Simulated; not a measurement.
# Magnetic state of EuBr2 from several starts

Aim: find out whether EuBr2 carries moments, and which collinear order costs least.

Method: PBEsol with U = 6 eV on Eu f; plane-wave spin-polarised DFT, collinear, default PAW files, self-consistent single point.

Report form: the programs' logs are mostly left out.

### 1. The starting structure

Symmetry: P4_2/mnm, No. 136, tetragonal system. Conventional cell: a = 7.080 Å, b = 7.080 Å, c = 4.587 Å, α = 90.00°, β = 90.00°, γ = 90.00°. Nearest to Eu lie 6 Br at 3.03 Å. Br has 3 Eu at 3.03 Å nearest. Farther neighbours and most contacts between anions are not listed.

### 2. Start 1: ferro ++

The first start has every moment pointing the same way.

input.yaml reads:

```yaml
crystal:
  lattice:
    - [7.08028891, 0.0, 0.0]
    - [0.0, 7.08028891, 0.0]
    - [0.0, 0.0, 4.58696402]
  atoms:
    - { symbol: Eu, position: [0.0, 0.0, 0.0], spin: 7.0 }
    - { symbol: Eu, position: [0.5, 0.5, 0.5], spin: 7.0 }
    - { symbol: Br, position: [0.30239033, 0.30239033, 0.0] }
    - { symbol: Br, position: [0.69760967, 0.69760967, 0.0] }
    - { symbol: Br, position: [0.19760967, 0.80239033, 0.5] }
    - { symbol: Br, position: [0.80239033, 0.19760967, 0.5] }
magnetization:
  spin_polarized: true
kpoints:
  mp_grid: { grid: [6, 6, 8] }
hamiltonian:
  xc: pbesol
  hubbard:
    sites: [{ species: Eu, l: f, u_eff: 6.0 }]
    projectors: ortho-atomic
scf:
  occupations: { method: fermi_dirac, width: 0.1 }
checkpoint:
  write: ground.run
  compress: false
  write_wavefunctions: false
  write_every: 100000
```

Started as:

```bash
$ dft run input.yaml --threads 4 --pin off --max-ram 8192MiB --backend cpu --events-out ev --progress --plain --runs-dir out
```

Run time: 48 s. Hardware: 4 threads of Arm Neoverse V1, shared host; peak memory 1.2 GiB; 2.8 min of CPU time.

Site moment by atom:

| atom | site moment (μB) |
| --- | --- |
| Eu1 | 6.90 |
| Eu2 | 6.90 |
| Br3 | -0.02 |
| Br4 | -0.02 |
| Br5 | -0.02 |
| Br6 | -0.02 |

The run ends ferromagnetic, with moments up to 6.90 μB.

### 3. Order 2, typed as antiferro q=(0,0,1/2) +−+−

Wavevectors q are in fractions of the reciprocal vectors of the first cell as typed.

Now an order with opposed moments, at the same cutoff and smearing.

This order needs a doubled cell of 12 atoms.

input.yaml, the sections that differ from step 2:

```yaml
crystal:
  lattice:
    - [7.08028891, 0.0, 0.0]
    - [0.0, 7.08028891, 0.0]
    - [0.0, 0.0, 9.17392804]
  atoms:
    - { symbol: Eu, position: [0.0, 0.0, 0.0], spin: 7.0 }
    - { symbol: Eu, position: [0.0, 0.0, 0.5], spin: -7.0 }
    - { symbol: Eu, position: [0.5, 0.5, 0.25], spin: 7.0 }
    - { symbol: Eu, position: [0.5, 0.5, 0.75], spin: -7.0 }
    - { symbol: Br, position: [0.30239033, 0.30239033, 0.0] }
    - { symbol: Br, position: [0.30239033, 0.30239033, 0.5] }
    - { symbol: Br, position: [0.69760967, 0.69760967, 0.0] }
    - { symbol: Br, position: [0.69760967, 0.69760967, 0.5] }
    - { symbol: Br, position: [0.19760967, 0.80239033, 0.25] }
    - { symbol: Br, position: [0.19760967, 0.80239033, 0.75] }
    - { symbol: Br, position: [0.80239033, 0.19760967, 0.25] }
    - { symbol: Br, position: [0.80239033, 0.19760967, 0.75] }
kpoints:
  mp_grid: { grid: [6, 6, 4] }
# magnetization, hamiltonian, scf, checkpoint: as in step 2
```

It took 3.3 min on 4 threads; peak memory 2.7 GiB; 13 min of CPU time.

Site moment by atom:

| atom | site moment (μB) |
| --- | --- |
| Eu1 | 6.91 |
| Eu2 | -6.91 |
| Eu3 | 6.91 |
| Eu4 | -6.91 |
| Br5 | -0.01 |
| Br6 | 0.01 |
| Br7 | -0.01 |
| Br8 | 0.01 |
| Br9 | -0.01 |
| Br10 | 0.01 |
| Br11 | -0.01 |
| Br12 | 0.01 |

The run ends antiferromagnetic, with moments up to 6.91 μB, 0.104 meV an atom above the first run in free energy.

### 4. Run 3 (antiferro +−)

A self-consistent run from these starting moments shows which magnetic state they lead to.

input.yaml, the sections that differ from step 3:

```yaml
crystal:
  lattice:
    - [7.08028891, 0.0, 0.0]
    - [0.0, 7.08028891, 0.0]
    - [0.0, 0.0, 4.58696402]
  atoms:
    - { symbol: Eu, position: [0.0, 0.0, 0.0], spin: 7.0 }
    - { symbol: Eu, position: [0.5, 0.5, 0.5], spin: -7.0 }
    - { symbol: Br, position: [0.30239033, 0.30239033, 0.0] }
    - { symbol: Br, position: [0.69760967, 0.69760967, 0.0] }
    - { symbol: Br, position: [0.19760967, 0.80239033, 0.5] }
    - { symbol: Br, position: [0.80239033, 0.19760967, 0.5] }
kpoints:
  mp_grid: { grid: [6, 6, 8] }
# magnetization, hamiltonian, scf, checkpoint: as in step 3
```

Elapsed: 58 s, on 4 threads; peak memory 1.4 GiB; 3.8 min of CPU time.

Site moment by atom:

| atom | site moment (μB) |
| --- | --- |
| Eu1 | 6.91 |
| Eu2 | -6.91 |
| Br3 | 0.01 |
| Br4 | 0.01 |
| Br5 | -0.01 |
| Br6 | -0.01 |

The run ends antiferromagnetic, with moments up to 6.91 μB, 0.172 meV an atom above the first run in free energy.

### 5. Run 4 (antiferro q=(0,1/2,0) +−+−)

The cell is doubled to 12 atoms to hold this order.

input.yaml, the sections that differ from step 4:

```yaml
crystal:
  lattice:
    - [7.08028891, 0.0, 0.0]
    - [0.0, 14.16057782, 0.0]
    - [0.0, 0.0, 4.58696402]
  atoms:
    - { symbol: Eu, position: [0.0, 0.0, 0.0], spin: 7.0 }
    - { symbol: Eu, position: [0.0, 0.5, 0.0], spin: -7.0 }
    - { symbol: Eu, position: [0.5, 0.25, 0.5], spin: 7.0 }
    - { symbol: Eu, position: [0.5, 0.75, 0.5], spin: -7.0 }
    - { symbol: Br, position: [0.30239033, 0.151195165, 0.0] }
    - { symbol: Br, position: [0.30239033, 0.651195165, 0.0] }
    - { symbol: Br, position: [0.69760967, 0.348804835, 0.0] }
    - { symbol: Br, position: [0.69760967, 0.848804835, 0.0] }
    - { symbol: Br, position: [0.19760967, 0.401195165, 0.5] }
    - { symbol: Br, position: [0.19760967, 0.901195165, 0.5] }
    - { symbol: Br, position: [0.80239033, 0.098804835, 0.5] }
    - { symbol: Br, position: [0.80239033, 0.598804835, 0.5] }
kpoints:
  mp_grid: { grid: [6, 3, 8] }
# magnetization, hamiltonian, scf, checkpoint: as in step 4
```

The job ended after 4.9 min (4 threads; peak memory 3.4 GiB).

The run ends antiferromagnetic, with moments up to 6.91 μB, 0.0856 meV an atom above the first run in free energy.

### 6. Energies of the orders

Lowest of the starts tried; no proof of the ground state. Ranking, by row:

| typed order | final state | order kept | energy over the lowest (meV an atom) | energy (meV a magnetic atom) | largest moment (μB) | net moment (μB a cell) | atoms |
| --- | --- | --- | --- | --- | --- | --- | --- |
| ferro ++ | ferromagnetic | yes | 0 | 0 | 6.905 | 14 | 6 |
| antiferro q=(0,1/2,0) +-+- | antiferromagnetic | yes | 0.086 | 0.257 | 6.906 | 0 | 12 |
| antiferro q=(0,0,1/2) +-+- | antiferromagnetic | yes | 0.104 | 0.312 | 6.906 | 0 | 12 |
| antiferro +- | antiferromagnetic | yes | 0.172 | 0.515 | 6.906 | 0 | 6 |

### 7. Do the couplings give these energies?

Couplings from a run on the lowest state (constrained moments), the nearest shells, then any above a tenth of the largest J:

| pair | distance (Å) | mean J (meV) | range within the shell (meV) |
| --- | --- | --- | --- |
| Eu–Eu | 4.59 | 0.0585 | 0 |
| Eu–Eu | 5.51 | 0.0592 | 0 |
| Eu–Eu | 7.08 | -3.0e-5 | 0 |
| Eu–Eu | 8.44 | 2.3e-4 | 0 |
| Eu–Eu | 8.51 | 7.2e-4 | 0 |
| Eu–Eu | 9.17 | 0.00107 | 0 |
| Eu–Eu | 10.01 | 9.6e-4 | 0 |
| Eu–Eu | 11.01 | 5.5e-5 | 0 |

With E = −Σ J e·e over ordered pairs, summed pair by pair out to 11.43 Å, the orders cost (meV a magnetic atom):

| typed order | self-consistent | from the couplings |
| --- | --- | --- |
| ferro ++ | 0.0 | 0.0 |
| antiferro q=(0,1/2,0) +-+- | 0.3 | 0.5 |
| antiferro q=(0,0,1/2) +-+- | 0.3 | 0.7 |
| antiferro +- | 0.5 | 1.0 |

### 8. What came out

```json
{
 "lowest state found": "ferromagnetic (typed ferro ++)",
 "largest site moment in that state": "6.90 μB",
 "net moment a cell in that state": "14 μB",
 "next state": "antiferromagnetic, 0.257 meV a magnetic atom higher"
}
```

**Reading.** Of the runs that finished, the ferromagnetic state from the start «ferro ++» lies lowest, with moments up to 6.90 μB, 0.26 meV a magnetic atom below the next, an antiferromagnetic state. The two lowest states lie so close that the mesh, the functional or spin–orbit coupling could swap them. The moments on Eu change by no more than 1 % between the orders, so they keep their size. The couplings rank the orders as the self-consistent runs do; the largest miss is 0.443 meV, on an order at 0.515 meV.

**Limits.** Only 4 distinct end states were reached, which is no proof of the ground state: further patterns and wavevectors are not in the ranking. The cell is a computed entry of a database, at its computed volume; whether it is the phase that this substance takes at low temperature was not checked, so the results belong to this structure alone. The 4f shell is half filled, so it carries no orbital moment to first order.

[Logs and program files are shortened in this print: banners, set-up blocks, solver, clock and traceback lines can be left out without a mark of their own.]

[Logs are printed without paths, hosts, clocks, repeated set-up lines and the standing remarks that a program may print on its own settings, such as how far it seeks lower states.]

[Hosts, paths, dates, database ids (printed as entryN), source tags and the programs' standing remarks are cut or masked in the printed files.]

[Where a cell is said to come from a database of computed structures, the database is the Materials Project.]
